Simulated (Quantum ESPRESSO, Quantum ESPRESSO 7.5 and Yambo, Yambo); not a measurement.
# A GW chain in Yambo: ZrS2 (P-3m1)

How does a plane-wave GW calculation on ZrS2 (P-3m1) run from the first input to the gap?

Program: Quantum ESPRESSO 7.5 and Yambo 5.3.0. Level of theory: PBE and many-body steps on it, plane waves. Results are calculated unless marked as measured.

**Experimental background.**

- Gap 1.68 eV: fundamental indirect gap, quoted from earlier experiment; bulk crystal (quoted in “Stress-Tuned Optical Transitions in Layered 1T-MX2 (M= Hf, Zr, Sn; X= S, Se) Crystals”, 2022, arxiv:2210.12074).

## 1. Starting point

Symmetry: P-3m1, No. 164, trigonal system. The conventional cell has a = 3.691 Å, b = 3.691 Å, c = 6.041 Å, α = 90.00°, β = 90.00°, γ = 120.00°. Nearest to Zr lie 6 S at 2.57 Å. Nearest to S lie 3 Zr at 2.57 Å. Farther neighbours and most contacts between anions are not listed.

The cell and positions are those that the Materials Project relaxed with its own functionals (PBE, PBE+U or r2SCAN), kept fixed.

## 2. Ground state

This step: Quantum ESPRESSO 7.5; DFT, PBE, plane waves, norm-conserving pseudopotentials.

The ground-state density comes first.

Contents of pw.in:

```
&control
  calculation = 'scf'
  prefix = 'x'
  outdir = 'o'
  pseudo_dir = 'pseudo'
/
&system
  ibrav = 0
  nat = 3
  ntyp = 2
  ecutwfc = 58.0
  nbnd = 17
  force_symmorphic = .true.
/
&electrons
  conv_thr = 1e-10
  electron_maxstep = 80
  mixing_beta = 0.5
/
ATOMIC_SPECIES
  Zr 91.224 Zr.upf
  S 32.06 S.upf
CELL_PARAMETERS angstrom
  3.6913825498 0.0000000000 0.0000000000
  -1.8456912749 3.1968310632 0.0000000000
  0.0000000000 0.0000000000 6.0410770100
ATOMIC_POSITIONS crystal
  Zr 0.0000000000 0.0000000000 0.0000000000
  S 0.6666666667 0.3333333333 0.7620900300
  S 0.3333333333 0.6666666667 0.2379099700
K_POINTS automatic
  6 6 4 0 0 0
```

On the command line:

```
> OMP_NUM_THREADS=1 mpirun -n 4 pw.x -nk 4 -in pw.in > pw.out
```

The log of the run:

```text
Program PWSCF v.7.5 starts

     This program is part of the open-source Quantum ESPRESSO suite
     for quantum simulation of materials; please cite
         "P. Giannozzi et al., J. Phys.:Condens. Matter 21 395502 (2009);
         "P. Giannozzi et al., J. Phys.:Condens. Matter 29 465901 (2017);
         "P. Giannozzi et al., J. Chem. Phys. 152 154105 (2020);
     in publications or presentations arising from this work. More details at
     Message from routine setup:
     using ibrav=0 with symmetry is DISCOURAGED, use correct ibrav instead

     G-vector sticks info

     bravais-lattice index     =            0
     lattice parameter (alat)  =       6.9757  a.u.
     unit-cell volume          =     481.0827 (a.u.)^3
     number of atoms/cell      =            3
     number of atomic types    =            2
     number of electrons       =        24.00
     number of Kohn-Sham states=           17
     kinetic-energy cutoff     =      58.0000  Ry
     charge density cutoff     =     232.0000  Ry
     scf convergence threshold =      1.0E-10
     mixing beta               =       0.5000
     number of iterations used =            8  plain     mixing
     Exchange-correlation= PBE
                           (   1   4   3   4   0   0   0)

     celldm(1)=   6.975702  celldm(2)=   0.000000  celldm(3)=   0.000000
     celldm(4)=   0.000000  celldm(5)=   0.000000  celldm(6)=   0.000000

     crystal axes: (cart. coord. in units of alat)
               a(1) = (   1.000000   0.000000   0.000000 )
               a(2) = (  -0.500000   0.866025   0.000000 )
               a(3) = (   0.000000   0.000000   1.636535 )

     reciprocal axes: (cart. coord. in units 2 pi/alat)
               b(1) = (  1.000000  0.577350 -0.000000 )
               b(2) = (  0.000000  1.154701  0.000000 )
               b(3) = (  0.000000 -0.000000  0.611047 )
     Pseudo is Norm-conserving + core correction, Zval = 12.0
     Generated using ONCVPSP code by D. R. Hamann
     Using radial grid of 1622 points,  6 beta functions with:
     Pseudo is Norm-conserving + core correction, Zval =  6.0
     Generated using ONCVPSP code by D. R. Hamann
     Using radial grid of 1146 points,  6 beta functions with:
     Zr               12.00    91.22400     Zr( 1.00)
     S                 6.00    32.06000     S ( 1.00)

     12 Sym. Ops., with inversion, found

   Cartesian axes

     site n.     atom                  positions (alat units)
         1        Zr     tau(   1) = (   0.0000000   0.0000000   0.0000000  )
         2        S      tau(   2) = (   0.5000000   0.2886751   1.2471871  )
         3        S      tau(   3) = (  -0.0000000   0.5773503   0.3893480  )

     number of k points=    24
                       cart. coord. in units 2pi/alat
        k(    1) = (   0.0000000   0.0000000   0.0000000), wk =   0.0138889
        k(    2) = (   0.0000000   0.0000000   0.1527618), wk =   0.0277778
        k(    3) = (   0.0000000   0.0000000  -0.3055235), wk =   0.0138889
        k(    4) = (   0.0000000   0.1924501   0.0000000), wk =   0.0833333
        k(    5) = (   0.0000000   0.1924501   0.1527618), wk =   0.0833333
        k(    6) = (   0.0000000   0.1924501  -0.3055235), wk =   0.0833333
        k(    7) = (   0.0000000   0.3849002   0.0000000), wk =   0.0833333
        k(    8) = (   0.0000000   0.3849002   0.1527618), wk =   0.0833333
        k(    9) = (   0.0000000   0.3849002  -0.3055235), wk =   0.0833333
        k(   10) = (   0.0000000  -0.5773503   0.0000000), wk =   0.0416667
     [... 12 further rows ...]
        k(   23) = (   0.0000000   0.3849002  -0.1527618), wk =   0.0833333
        k(   24) = (  -0.1666667   0.4811252  -0.1527618), wk =   0.1666667

     Dense  grid:    28651 G-vectors     FFT dimensions: (  36,  36,  60)

     Initial potential from superposition of free atoms

     starting charge      23.9976, renormalised to      24.0000
     Starting wfcs are   18 randomized atomic wfcs

     per-process dynamical memory:    28.0 Mb

     Self-consistent Calculation

     iteration #  1     ecut=    58.00 Ry     beta= 0.50

     Threshold (ethr) on eigenvalues was too large:
     Diagonalizing with lowered threshold

     total energy              =    -145.67525709 Ry
     estimated scf accuracy    <       0.20901673 Ry

     iteration #  2     ecut=    58.00 Ry     beta= 0.50

     total energy              =    -145.70442290 Ry
     estimated scf accuracy    <       0.09304371 Ry

     iteration #  3     ecut=    58.00 Ry     beta= 0.50

     total energy              =    -145.72834994 Ry
     estimated scf accuracy    <       0.01932147 Ry

     iteration #  4     ecut=    58.00 Ry     beta= 0.50

     total energy              =    -145.73063866 Ry
     estimated scf accuracy    <       0.00108359 Ry

     iteration #  5     ecut=    58.00 Ry     beta= 0.50

     total energy              =    -145.73077656 Ry
     estimated scf accuracy    <       0.00033441 Ry

     iteration #  6     ecut=    58.00 Ry     beta= 0.50

     total energy              =    -145.73081999 Ry
     estimated scf accuracy    <       0.00000647 Ry

     iteration #  7     ecut=    58.00 Ry     beta= 0.50

     total energy              =    -145.73082376 Ry
     estimated scf accuracy    <       0.00000258 Ry

     iteration #  8     ecut=    58.00 Ry     beta= 0.50

     total energy              =    -145.73082390 Ry
     estimated scf accuracy    <       0.00000053 Ry

     iteration #  9     ecut=    58.00 Ry     beta= 0.50

     total energy              =    -145.73082399 Ry
     estimated scf accuracy    <       0.00000001 Ry

     iteration # 10     ecut=    58.00 Ry     beta= 0.50

     total energy              =    -145.73082399 Ry
     estimated scf accuracy    <          5.0E-09 Ry

     iteration # 11     ecut=    58.00 Ry     beta= 0.50

     total energy              =    -145.73082399 Ry
     estimated scf accuracy    <          3.1E-10 Ry

     iteration # 12     ecut=    58.00 Ry     beta= 0.50

     total energy              =    -145.73082399 Ry
     estimated scf accuracy    <          1.6E-10 Ry

     iteration # 13     ecut=    58.00 Ry     beta= 0.50

     End of self-consistent calculation

          k = 0.0000 0.0000 0.0000 (  3633 PWs)   bands (ev):

   -42.5191 -20.5768 -20.4289 -20.4289  -6.0855  -4.6907   2.2840   3.7141
     3.7141   6.3994   6.3994   6.4410   8.0688   8.0688   8.9109  11.4832
    11.4833

          k = 0.0000 0.0000 0.1528 (  3598 PWs)   bands (ev):

   -42.5191 -20.5769 -20.4288 -20.4288  -6.0028  -4.8235   2.6438   3.7276
     3.7276   5.7143   6.3504   6.3504   8.0561   8.0561   9.1164  11.6219
    11.6219

          k = 0.0000 0.0000-0.3055 (  3616 PWs)   bands (ev):

   -42.5191 -20.5773 -20.4288 -20.4288  -5.8994  -4.9753   3.1707   3.7414
     3.7414   4.9202   6.3023   6.3023   8.0432   8.0432   9.2256  11.7687
    11.7687

          k = 0.0000 0.1925 0.0000 (  3585 PWs)   bands (ev):

     [... further k-points ...]

     highest occupied, lowest unoccupied level (ev):     6.4410    7.5104

!    total energy              =    -145.73082399 Ry
     estimated scf accuracy    <          7.3E-13 Ry

     The total energy is the sum of the following terms:
     one-electron contribution =     -55.21019482 Ry
     hartree contribution      =      35.42546201 Ry
     xc contribution           =     -32.72898944 Ry
     ewald contribution        =     -93.21710175 Ry

     convergence has been achieved in  13 iterations

     XML data file, charge density, pseudopotentials, collected wavefunctions

=------------------------------------------------------------------------------=
   JOB DONE.
=------------------------------------------------------------------------------=
```

It took 9.2 s on 4 MPI ranks of Arm Neoverse V1, shared host; peak memory 0.27 GiB; 36 s of CPU time.

This step gave:

```
total energy               : -1982.7689 eV
gap                        : 1.069 eV
k of the valence top       : 0, 0, 0
k of the conduction bottom : 0, -0.5, -0.5
least direct gap           : 1.628 eV
```

The gap is indirect, with the least direct gap 0.56 eV higher.

## 3. Bands along the symmetry lines

Levels along a band path, at the cheap level, show where the edges lie and whether the meshes to come will hold them.

Contents of pw.in:

```
&control
  calculation = 'bands'
  prefix = 'x'
  outdir = 'o'
  pseudo_dir = 'pseudo'
/
&system
  ibrav = 0
  nat = 3
  ntyp = 2
  ecutwfc = 58.0
  nbnd = 18
  force_symmorphic = .true.
/
&electrons
  conv_thr = 1e-9
  electron_maxstep = 80
  diago_full_acc = .true.
  diago_thr_init = 5e-6
/
ATOMIC_SPECIES
  Zr 91.224 Zr.upf
  S 32.06 S.upf
CELL_PARAMETERS angstrom
  3.6913825498 0.0000000000 0.0000000000
  -1.8456912749 3.1968310632 0.0000000000
  0.0000000000 0.0000000000 6.0410770100
ATOMIC_POSITIONS crystal
  Zr 0.0000000000 0.0000000000 0.0000000000
  S 0.6666666667 0.3333333333 0.7620900300
  S 0.3333333333 0.6666666667 0.2379099700
K_POINTS crystal
  75
  0.00000000 0.00000000 0.00000000 1
  0.06250000 0.00000000 0.00000000 1
  0.12500000 0.00000000 0.00000000 1
  0.18750000 0.00000000 0.00000000 1
  0.25000000 0.00000000 0.00000000 1
  0.31250000 0.00000000 0.00000000 1
  0.37500000 0.00000000 0.00000000 1
  0.43750000 0.00000000 0.00000000 1
  0.50000000 0.00000000 0.00000000 1
  0.47916667 0.04166667 0.00000000 1
  0.45833333 0.08333333 0.00000000 1
  0.43750000 0.12500000 0.00000000 1
  0.41666666 0.16666666 0.00000000 1
  0.39583333 0.20833333 0.00000000 1
  0.37500000 0.25000000 0.00000000 1
  0.35416666 0.29166666 0.00000000 1
  0.33333333 0.33333333 0.00000000 1
  0.29166666 0.29166666 0.00000000 1
  0.25000000 0.25000000 0.00000000 1
  0.20833333 0.20833333 0.00000000 1
  0.16666666 0.16666666 0.00000000 1
  0.12500000 0.12500000 0.00000000 1
  0.08333333 0.08333333 0.00000000 1
  0.04166667 0.04166667 0.00000000 1
  0.00000000 0.00000000 0.00000000 1
  0.00000000 0.00000000 0.06250000 1
  0.00000000 0.00000000 0.12500000 1
  0.00000000 0.00000000 0.18750000 1
  0.00000000 0.00000000 0.25000000 1
  0.00000000 0.00000000 0.31250000 1
  0.00000000 0.00000000 0.37500000 1
  0.00000000 0.00000000 0.43750000 1
  0.00000000 0.00000000 0.50000000 1
  0.06250000 0.00000000 0.50000000 1
  0.12500000 0.00000000 0.50000000 1
  0.18750000 0.00000000 0.50000000 1
  0.25000000 0.00000000 0.50000000 1
  0.31250000 0.00000000 0.50000000 1
  0.37500000 0.00000000 0.50000000 1
  0.43750000 0.00000000 0.50000000 1
  0.50000000 0.00000000 0.50000000 1
  0.47916667 0.04166667 0.50000000 1
  0.45833333 0.08333333 0.50000000 1
  0.43750000 0.12500000 0.50000000 1
  0.41666666 0.16666666 0.50000000 1
  0.39583333 0.20833333 0.50000000 1
  0.37500000 0.25000000 0.50000000 1
  0.35416666 0.29166666 0.50000000 1
  0.33333333 0.33333333 0.50000000 1
  0.29166666 0.29166666 0.50000000 1
  0.25000000 0.25000000 0.50000000 1
  0.20833333 0.20833333 0.50000000 1
  0.16666666 0.16666666 0.50000000 1
  0.12500000 0.12500000 0.50000000 1
  0.08333333 0.08333333 0.50000000 1
  0.04166667 0.04166667 0.50000000 1
  0.00000000 0.00000000 0.50000000 1
  0.50000000 0.00000000 0.50000000 1
  0.50000000 0.00000000 0.43750000 1
  0.50000000 0.00000000 0.37500000 1
  0.50000000 0.00000000 0.31250000 1
  0.50000000 0.00000000 0.25000000 1
  0.50000000 0.00000000 0.18750000 1
  0.50000000 0.00000000 0.12500000 1
  0.50000000 0.00000000 0.06250000 1
  0.50000000 -0.00000000 0.00000000 1
  0.33333333 0.33333333 0.50000000 1
  0.33333333 0.33333333 0.43750000 1
  0.33333333 0.33333333 0.37500000 1
  0.33333333 0.33333333 0.31250000 1
  0.33333333 0.33333333 0.25000000 1
  0.33333333 0.33333333 0.18750000 1
  0.33333333 0.33333333 0.12500000 1
  0.33333333 0.33333333 0.06250000 1
  0.33333333 0.33333333 0.00000000 1
```

The log of the run:

```text
[banner, memory and clock lines left out]
Program PWSCF v.7.5 starts

     Atomic positions and unit cell read from directory:
     o/x.save/

     Message from routine setup:
     using ibrav=0 with symmetry is DISCOURAGED, use correct ibrav instead

     G-vector sticks info

     bravais-lattice index     =            0
     lattice parameter (alat)  =       6.9757  a.u.
     unit-cell volume          =     481.0827 (a.u.)^3
     number of atoms/cell      =            3
     number of atomic types    =            2
     number of electrons       =        24.00
     number of Kohn-Sham states=           18
     kinetic-energy cutoff     =      58.0000  Ry
     charge density cutoff     =     232.0000  Ry
     Exchange-correlation= PBE
                           (   1   4   3   4   0   0   0)

     celldm(1)=   6.975702  celldm(2)=   0.000000  celldm(3)=   0.000000
     celldm(4)=   0.000000  celldm(5)=   0.000000  celldm(6)=   0.000000

     crystal axes: (cart. coord. in units of alat)
               a(1) = (   1.000000   0.000000   0.000000 )
               a(2) = (  -0.500000   0.866025   0.000000 )
               a(3) = (   0.000000   0.000000   1.636535 )

     reciprocal axes: (cart. coord. in units 2 pi/alat)
               b(1) = (  1.000000  0.577350 -0.000000 )
               b(2) = (  0.000000  1.154701  0.000000 )
               b(3) = (  0.000000 -0.000000  0.611047 )
     Pseudo is Norm-conserving + core correction, Zval = 12.0
     Generated using ONCVPSP code by D. R. Hamann
     Using radial grid of 1622 points,  6 beta functions with:
     Pseudo is Norm-conserving + core correction, Zval =  6.0
     Generated using ONCVPSP code by D. R. Hamann
     Using radial grid of 1146 points,  6 beta functions with:
     Zr               12.00    91.22400     Zr( 1.00)
     S                 6.00    32.06000     S ( 1.00)

     12 Sym. Ops., with inversion, found

   Cartesian axes

     site n.     atom                  positions (alat units)
         1        Zr     tau(   1) = (   0.0000000   0.0000000   0.0000000  )
         2        S      tau(   2) = (   0.5000000   0.2886751   1.2471871  )
         3        S      tau(   3) = (  -0.0000000   0.5773503   0.3893480  )

     number of k points=    75
                       cart. coord. in units 2pi/alat
        k(    1) = (   0.0000000   0.0000000   0.0000000), wk =   0.0266667
        k(    2) = (   0.0625000   0.0360844   0.0000000), wk =   0.0266667
        k(    3) = (   0.1250000   0.0721688   0.0000000), wk =   0.0266667
[...]
[... 63 further rows ...]
        k(   74) = (   0.3333333   0.5773503   0.0381904), wk =   0.0266667
        k(   75) = (   0.3333333   0.5773503   0.0000000), wk =   0.0266667

     Dense  grid:    28651 G-vectors     FFT dimensions: (  36,  36,  60)

     The potential is recalculated from file :
     o/x.save/charge-density

     Starting wfcs are   18 randomized atomic wfcs

     Band Structure Calculation

     End of band structure calculation

          k = 0.0000 0.0000 0.0000 (  3633 PWs)   bands (ev):

   -42.5191 -20.5768 -20.4289 -20.4289  -6.0855  -4.6907   2.2840   3.7141
     3.7141   6.3994   6.3994   6.4410   8.0688   8.0688   8.9109  11.4832
    11.4832  12.2539

          k = 0.0625 0.0361 0.0000 (  3615 PWs)   bands (ev):

   -42.5184 -20.5747 -20.4383 -20.4309  -6.0457  -4.7010   2.3372   3.6700
[...]
11.4636  12.4344

          k = 0.1250 0.0722 0.0000 (  3585 PWs)   bands (ev):

[...]
11.4327  12.9104

[...]
k = 0.3333 0.5774 0.0382 (  3576 PWs)   bands (ev):

[...]
11.4981  14.3450

          k = 0.3333 0.5774 0.0000 (  3576 PWs)   bands (ev):

   -42.4995 -20.5972 -20.5972 -20.5164  -4.8498  -4.8498   3.1773   3.2247
     3.2247   4.5111   4.5111   5.0699   8.6787   9.6648   9.6648  11.4796
    11.4796  14.3281

     XML data file, pseudopotentials, collected wavefunctions
```

The job ended after 8.6 s (4 MPI ranks; peak memory 0.23 GiB).

Numbers from this step:

| Property | Result |
| --- | --- |
| gap | 1.023 eV |
| k of the valence top | 0.125, 0, 0 |
| k of the conduction bottom | 0.5, 0, 0.5 |
| least direct gap | 1.628 eV |

The gap is 1.023 eV, −0.046 eV from the run before at this level.

Electronic bands along the path, in eV, zero at the top of the highest filled band:

| point | band 9 | band 10 | band 11 | band 12 | band 13 | band 14 | band 15 | band 16 |
| --- | --- | --- | --- | --- | --- | --- | --- | --- |
| Γ | -2.77 | -0.09 | -0.09 | -0.05 | 1.58 | 1.58 | 2.42 | 5.00 |
| halfway | -2.49 | -2.42 | -0.98 | -0.36 | 1.49 | 2.70 | 3.02 | 4.84 |
| M | -2.45 | -2.35 | -1.65 | -1.17 | 1.19 | 3.23 | 3.49 | 5.67 |
| halfway | -2.28 | -2.11 | -2.02 | -1.46 | 1.86 | 3.17 | 3.26 | 5.02 |
| K | -3.26 | -1.98 | -1.98 | -1.42 | 2.19 | 3.18 | 3.18 | 4.99 |
| halfway | -2.88 | -2.19 | -1.59 | -0.46 | 1.93 | 2.45 | 3.32 | 4.43 |
| Γ | -2.77 | -0.09 | -0.09 | -0.05 | 1.58 | 1.58 | 2.42 | 5.00 |
| halfway | -2.76 | -0.77 | -0.14 | -0.14 | 1.57 | 1.57 | 2.63 | 5.13 |
| A | -2.75 | -1.57 | -0.18 | -0.18 | 1.56 | 1.56 | 2.74 | 5.28 |
| halfway | -2.51 | -2.06 | -0.97 | -0.66 | 1.41 | 2.74 | 3.30 | 4.44 |
| L | -2.56 | -2.20 | -0.97 | -0.79 | 1.02 | 3.23 | 3.49 | 5.29 |
| halfway | -2.30 | -2.24 | -1.72 | -1.08 | 1.65 | 3.18 | 3.21 | 4.97 |
| H | -3.04 | -1.85 | -1.75 | -1.75 | 2.29 | 2.93 | 2.93 | 5.50 |
| halfway | -2.48 | -1.84 | -1.63 | -0.64 | 2.09 | 2.18 | 3.47 | 4.65 |
| A | -2.75 | -1.57 | -0.18 | -0.18 | 1.56 | 1.56 | 2.74 | 5.28 |
| jump to L | -2.56 | -2.20 | -0.97 | -0.79 | 1.02 | 3.23 | 3.49 | 5.29 |
| halfway | -2.51 | -2.23 | -1.20 | -1.07 | 1.12 | 3.23 | 3.49 | 5.47 |
| M | -2.45 | -2.35 | -1.65 | -1.17 | 1.19 | 3.23 | 3.49 | 5.67 |
| jump to H | -3.04 | -1.85 | -1.75 | -1.75 | 2.29 | 2.93 | 2.93 | 5.50 |
| halfway | -3.19 | -1.86 | -1.86 | -1.62 | 2.24 | 3.05 | 3.05 | 5.24 |
| K | -3.26 | -1.98 | -1.98 | -1.42 | 2.19 | 3.18 | 3.18 | 4.99 |

[end of part 1 of 3]

[Paths, hosts, dates, memory and timing lines, banners, echoed tables and standing remarks are left out of the program output.]

[Logs are printed without paths, hosts, clocks, repeated set-up lines and the standing remarks that a program may print on its own settings, such as how far it seeks lower states.]

[Runs of the session that timed out or met a known fault of the program may be left out.]

[Hosts, paths, dates, database ids (printed as entryN), source tags and the programs' standing remarks are cut or masked in the printed files.]
